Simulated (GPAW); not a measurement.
# MoS2: accuracy against cost in an optics calculation

Numerical settings are varied one series at a time, to find where the response of MoS2 stops changing and what that costs.

Main program and level: GPAW 26.7.0; DFT, PBE, plane-wave PAW (GPAW data sets), scalar-relativistic, RPA, optical limit.

Report form: the programs' logs are mostly left out.

### Step 1. The structure

The structure is trigonal, space group R3m (No. 160). Conventional cell: a = 3.160 Å, b = 3.160 Å, c = 18.450 Å, α = 90.00°, β = 90.00°, γ = 120.00°. Nearest to Mo lie 6 S at 2.39 Å. Nearest to S lie 3 Mo at 2.39 Å. S has 3 Mo at 2.39 Å nearest. Farther neighbours and most contacts between anions are not listed.

### Step 2. Ground state

The self-consistent density comes first; it also tells whether there is a gap, which decides the occupations and the need for a Drude term.

gs.py

```python
from ase import Atoms
from ase.dft.bandgap import bandgap
from gpaw import GPAW, PW, FermiDirac

atoms = Atoms(['Mo', 'S', 'S'],
              cell=[[1.579999999983, 0.912213425310, 6.150000000000],
                    [-1.579999999983, 0.912213425310, 6.150000000000],
                    [0.000000000000, -1.824426850620, 6.150000000000]],
              scaled_positions=[[0.000000000000, 0.000000000000, 0.000000000000],
                                [0.417000000000, 0.417000000000, 0.417000000000],
                                [0.250000000000, 0.250000000000, 0.250000000000]],
              pbc=[True, True, True])
atoms.calc = GPAW(mode=PW(500), xc='PBE', kpts={'size': (8, 8, 8), 'gamma': True},
                  occupations=FermiDirac(0.05), maxiter=150, txt='gs.txt')
print('energy (eV)', atoms.get_potential_energy())
print('Fermi level (eV)', atoms.calc.get_fermi_level())
print('valence electrons', atoms.calc.get_number_of_electrons())
print('gap (eV)', bandgap(atoms.calc, output=None)[0])
print('direct gap (eV)', bandgap(atoms.calc, direct=True, output=None)[0])
atoms.calc.write('gs.gpw')
```

Started as:

```bash
OMP_NUM_THREADS=1 python gs.py
```

It took 99 s on 1 thread of Arm Neoverse V2, shared host; peak memory 0.24 GiB.

There is a gap, 1.02 eV on this mesh (points off the mesh can give less), so no carriers' term is needed.

### Step 3. Bands for the response

The response needs many more empty bands than the density does.

nscf.py

```python
from ase.dft.bandgap import bandgap
from gpaw import GPAW, FermiDirac

calc = GPAW('gs.gpw').fixed_density(kpts={'size': (13, 13, 13), 'gamma': True}, nbands=62, convergence={'bands': 56},
                                    occupations=FermiDirac(0.001), txt='nscf.txt')
print('gap (eV)', bandgap(calc, output=None)[0])
print('direct gap (eV)', bandgap(calc, direct=True, output=None)[0])
print('top band over the Fermi level (eV)', min(calc.get_eigenvalues(kpt=k)[55] for k in range(len(calc.get_ibz_k_points()))) - calc.get_fermi_level())
calc.write('full.gpw', mode='all')
```

Started as:

```bash
OMP_NUM_THREADS=1 python nscf.py
```

The job ended after 19 min (1 thread; peak memory 0.59 GiB).

### Step 4. Dielectric function, RPA

Local fields let the induced charge screen the field inside the cell, which as a rule lowers ε, most along directions where the density is uneven.

df.py

```python
from gpaw.response.df import DielectricFunction

df = DielectricFunction('full.gpw', frequencies={'type': 'nonlinear', 'domega0': 0.03, 'omega2': 8},
                        ecut=60,
                        eta=0.15,
                        nbands=56,
                        txt='df.txt')
for direction in ['x']:
    df.get_dielectric_function(xc='RPA', direction=direction, filename=f'df_{direction}.csv')
```

Started as:

```bash
OMP_NUM_THREADS=1 python df.py
```

Wall time 3.4 min (1 thread); peak memory 0.35 GiB.

Values under the direct gap are tails of Lorentzian lines. The Im ε, E ∥ x by photon energy; read off at these points:

| photon energy (eV) | Im ε, E ∥ x |
| --- | --- |
| 0.00 | 0 |
| 0.50 | 0.187 |
| 1.00 | 0.483 |
| 1.50 | 1.44 |
| 2.00 | 5.74 |
| 2.50 | 13.6 |
| 2.90 | 23.0 |
| 3.00 | 22.4 |
| 3.50 | 14.4 |
| 4.00 | 12.8 |
| 4.50 | 12.6 |
| 5.00 | 10.3 |
| 5.50 | 7.50 |
| 6.00 | 7.09 |
| 6.50 | 6.78 |
| 7.00 | 4.93 |
| 7.50 | 3.53 |
| 8.00 | 3.04 |
| 8.50 | 2.05 |
| 9.00 | 2.24 |
| 9.50 | 3.12 |
| 10.00 | 3.77 |
| 10.50 | 3.94 |
| 10.66 | 4.14 |
| 11.00 | 3.71 |
| 11.50 | 3.24 |
| 12.00 | 3.19 |
| 12.50 | 2.65 |
| 13.00 | 2.29 |
| 13.50 | 1.98 |
| 14.00 | 1.86 |
| 14.50 | 1.81 |

The Im ε, E ∥ x has its highest peak at 2.90 eV. 

### Step 5. K-mesh of the sum at mesh points

A plain sum over mesh points converges slowly, because sharp features of the joint density of states are sampled at few places.

df.py, as its differences from that of step 4:

```diff
@@ -5,3 +5,3 @@
                         eta=0.15,
-                        nbands=56,
+                        nbands=40,
                         txt='df.txt')
```

Each run of this series follows a band step on its own mesh, and only the first axis is run.

| k-mesh of the sum at mesh points | electronic dielectric constant ε∞ along x | against the last (%) | curve against the last (%) | time | memory (GiB) |
| --- | --- | --- | --- | --- | --- |
| 5×5×5 | 13.64 | -0.18 | 15.5 | 89 s | 0.3 |
| 7×7×7 | 13.42 | -1.79 | 10.8 | 3.4 min | 0.31 |
| 13×13×13 | 13.67 | +0.00 | 0.0 | 23 min | 0.35 |

The curve's departure is the area between Im ε of a run and of the last, over the area under the last, as far as both reach. Times are for 1 thread of Arm Neoverse V2, shared host, the bands' step included.

The Im ε has structure finer than the step of the table below, so its rows give means over 0.5 eV, whole bins alone (the curve runs from 0 to 15.0 eV). Peaks (eV: height): 5×5×5 2.36: 20.2, 3.14: 21.8, 4.33: 15.9, 10.38: 5.35; 7×7×7 3.14: 22.1, 4.70: 15.2; 13×13×13 2.90: 23.0.

The runs together. Table of Im ε by photon energy; means over each step:

| photon energy (eV) | 5×5×5 | 7×7×7 | 13×13×13 |
| --- | --- | --- | --- |
| 0.5 | 0.181 | 0.172 | 0.191 |
| 1.0 | 0.451 | 0.427 | 0.502 |
| 1.5 | 1.10 | 1.04 | 1.73 |
| 2.0 | 5.37 | 5.15 | 6.02 |
| 2.5 | 16.8 | 14.9 | 13.8 |
| 3.0 | 20.0 | 21.1 | 21.5 |
| 3.5 | 16.1 | 16.8 | 15.2 |
| 4.0 | 12.1 | 10.9 | 13.3 |
| 4.5 | 13.0 | 12.7 | 12.5 |
| 5.0 | 9.98 | 11.5 | 10.3 |
| 5.5 | 7.06 | 7.21 | 7.78 |
| 6.0 | 7.50 | 6.87 | 6.93 |
| 6.5 | 6.82 | 6.40 | 6.56 |
| 7.0 | 4.60 | 4.88 | 4.90 |
| 7.5 | 3.50 | 3.97 | 3.63 |
| 8.0 | 3.30 | 2.96 | 3.03 |
| 8.5 | 2.59 | 2.01 | 2.07 |
| 9.0 | 3.24 | 2.45 | 2.30 |
| 9.5 | 2.43 | 2.93 | 3.12 |
| 10.0 | 3.29 | 3.79 | 3.66 |
| 10.5 | 4.49 | 3.41 | 3.94 |
| 11.0 | 3.18 | 3.95 | 3.73 |
| 11.5 | 3.02 | 3.42 | 3.28 |
| 12.0 | 2.87 | 2.98 | 3.14 |
| 12.5 | 2.22 | 2.75 | 2.68 |
| 13.0 | 2.30 | 2.36 | 2.28 |
| 13.5 | 2.17 | 2.05 | 1.97 |
| 14.0 | 2.09 | 1.70 | 1.85 |
| 14.5 | 1.85 | 1.80 | 1.78 |

The last two runs still differ by 1.8 %, so the k-mesh of the sum at mesh points isn't converged to 1 % within this series. The curve still moves by 11 % between the last two runs.

### Step 6. Number of bands

Each empty band adds transitions at higher energy and a little to the static response.

df.py, as its differences from that of step 5:

```diff
@@ -5,3 +5,3 @@
                         eta=0.15,
-                        nbands=40,
+                        nbands=16,
                         txt='df.txt')
```

The other runs of the series differ from it in this setting alone.

| number of bands | electronic dielectric constant ε∞ along x | against the last (%) | main peak (eV) | time | memory (GiB) |
| --- | --- | --- | --- | --- | --- |
| 16 bands | 11.74 | -14.13 | 2.94 | 20 min | 0.32 |
| 19 bands | 13.06 | -4.47 | 2.93 | 20 min | 0.32 |
| 26 bands | 13.55 | -0.87 | 2.93 | 21 min | 0.33 |
| 39 bands | 13.63 | -0.29 | 2.92 | 22 min | 0.33 |
| 56 bands | 13.67 | +0.00 | 2.92 | 23 min | 0.35 |

Times are for 1 thread of Arm Neoverse V2, shared host, the bands' step included.

The runs together. Table of Im ε by photon energy; read off at these points:

| photon energy (eV) | 16 bands | 26 bands | 56 bands |
| --- | --- | --- | --- |
| 0.00 | 0 | 0 | 0 |
| 0.20 | 0.0668 | 0.0694 | 0.0703 |
| 0.40 | 0.138 | 0.144 | 0.146 |
| 0.60 | 0.220 | 0.229 | 0.232 |
| 0.80 | 0.322 | 0.334 | 0.339 |
| 1.00 | 0.459 | 0.476 | 0.483 |
| 1.20 | 0.665 | 0.689 | 0.701 |
| 1.40 | 1.03 | 1.07 | 1.09 |
| 1.60 | 1.91 | 1.98 | 2.03 |
| 1.80 | 4.69 | 4.90 | 5.02 |
| 2.00 | 5.42 | 5.62 | 5.74 |
| 2.20 | 6.59 | 6.82 | 6.98 |
| 2.40 | 9.56 | 9.89 | 10.2 |
| 2.60 | 16.5 | 16.9 | 17.4 |
| 2.80 | 21.2 | 21.4 | 21.7 |
| 2.90 | 22.8 | 22.9 | 23.0 |
| 2.94 | 22.9 | 22.9 | 23.0 |
| 3.00 | 22.6 | 22.5 | 22.4 |
| 3.20 | 19.9 | 19.8 | 19.5 |
| 3.40 | 15.9 | 16.1 | 15.9 |
| 3.60 | 13.6 | 13.9 | 13.8 |
| 3.80 | 13.8 | 14.0 | 14.0 |

From 26 bands on, the result stays within 1 % of the last run, at 90 % of its time.

### Step 7. Local-field cutoff

This series holds local fields. The dielectric matrix grows with this cutoff, and its cost grows faster.

df.py

```python
from gpaw.response.df import DielectricFunction

df = DielectricFunction('full.gpw', frequencies={'type': 'nonlinear', 'domega0': 0.03, 'omega2': 8},
                        ecut=10,
                        eta=0.15,
                        nbands=56,
                        txt='df.txt')
for direction in ['x']:
    df.get_dielectric_function(xc='RPA', direction=direction, filename=f'df_{direction}.csv')
```

The other runs of the series differ from it in this setting alone.

| local-field cutoff | electronic dielectric constant ε∞ along x | against the last (%) | main peak (eV) | curve against the last (%) | time | memory (GiB) |
| --- | --- | --- | --- | --- | --- | --- |
| 10 eV | 14.48 | +10.74 | 2.85 | 15.1 | 23 min | 0.32 |
| 20 eV | 14.48 | +10.74 | 2.85 | 15.1 | 23 min | 0.32 |
| 40 eV | 13.68 | +4.60 | 2.91 | 6.2 | 23 min | 0.34 |
| 60 eV | 13.67 | +4.54 | 2.92 | 5.4 | 23 min | 0.35 |
| 100 eV | 13.25 | +1.35 | 2.98 | 1.4 | 23 min | 0.72 |
| 150 eV | 13.08 | +0.00 | 3.02 | 0.0 | 23 min | 1.6 |

Times are for 1 thread of Arm Neoverse V2, shared host, the bands' step included.

The runs together. Im ε against photon energy; read off at these points:

| photon energy (eV) | 10 eV | 60 eV | 150 eV |
| --- | --- | --- | --- |
| 0.00 | 0 | 0 | 0 |
| 0.50 | 0.207 | 0.187 | 0.169 |
| 1.00 | 0.543 | 0.483 | 0.435 |
| 1.50 | 1.68 | 1.44 | 1.27 |
| 2.00 | 6.71 | 5.74 | 5.05 |
| 2.50 | 17.3 | 13.6 | 11.0 |
| 2.86 | 23.0 | 22.7 | 19.9 |
| 2.90 | 22.8 | 23.0 | 20.7 |
| 3.00 | 21.1 | 22.4 | 21.5 |
| 3.50 | 13.4 | 14.4 | 15.4 |
| 4.00 | 12.8 | 12.8 | 12.6 |
| 4.50 | 13.1 | 12.6 | 12.1 |
| 5.00 | 11.2 | 10.3 | 9.90 |
| 5.50 | 8.26 | 7.50 | 7.40 |
| 6.00 | 7.84 | 7.09 | 6.97 |
| 6.50 | 6.98 | 6.78 | 6.84 |
| 7.00 | 5.00 | 4.93 | 5.09 |
| 7.50 | 3.72 | 3.53 | 3.60 |
| 8.00 | 3.02 | 3.04 | 3.42 |
| 8.50 | 2.07 | 2.05 | 2.17 |
| 9.00 | 2.39 | 2.24 | 2.28 |
| 9.50 | 3.56 | 3.12 | 3.12 |
| 10.00 | 4.58 | 3.77 | 3.77 |
| 10.50 | 5.04 | 3.94 | 3.99 |
| 10.59 | 5.17 | 4.10 | 4.15 |
| 11.00 | 4.62 | 3.71 | 3.76 |
| 11.50 | 4.07 | 3.24 | 3.27 |
| 12.00 | 3.96 | 3.19 | 3.22 |
| 12.50 | 3.23 | 2.65 | 2.69 |
| 13.00 | 2.74 | 2.29 | 2.33 |
| 13.50 | 2.44 | 1.98 | 2.01 |
| 14.00 | 2.30 | 1.86 | 1.88 |
| 14.50 | 2.11 | 1.81 | 1.82 |

The last two runs still differ by 1.3 %, so the local-field cutoff isn't converged to 1 % within this series. The whole curve is within 5 % from 100 eV on.

### Step 8. What came out

- k-mesh of the sum at mesh points: not converged (13.67, 23 min)
- number of bands: 26 bands (13.55, 21 min)
- local-field cutoff: not converged (13.08, 23 min)

Settings that hold the static response within 1 %: number of bands: 26 bands. Not converged here: local-field cutoff and k-mesh of the sum at mesh points. The static response is most sensitive to the number of bands, where the cheapest run is off by 14.1 %. For the whole curve within 5 %: local-field cutoff: 100 eV. Converging each setting alone doesn't prove that they hold together. Convergence concerns the numerics only. Excitons and phonon-assisted transitions are missing; PBE gaps are as a rule too small, which pulls the onset down and ε∞ up. The sum runs over mesh points, so small or evenly spaced maxima can still be ripples of the mesh. In this version of GPAW the matrix elements of the optical limit are incomplete, which can lower ε − 1 by up to a tenth where first-row anions or d states rule, and shift it by more in d metals. Besides steps told in other documents, this task had 1 step that ran out of time; those not told in a step above aren't shown.

[Machine, clock and banner lines and Python warnings are left out of the logs.]

[Logs are printed without paths, hosts, clocks, repeated set-up lines and the standing remarks that a program may print on its own settings, such as how far it seeks lower states.]

[Hosts, paths, dates, database ids (printed as entryN), source tags and the programs' standing remarks are cut or masked in the printed files.]
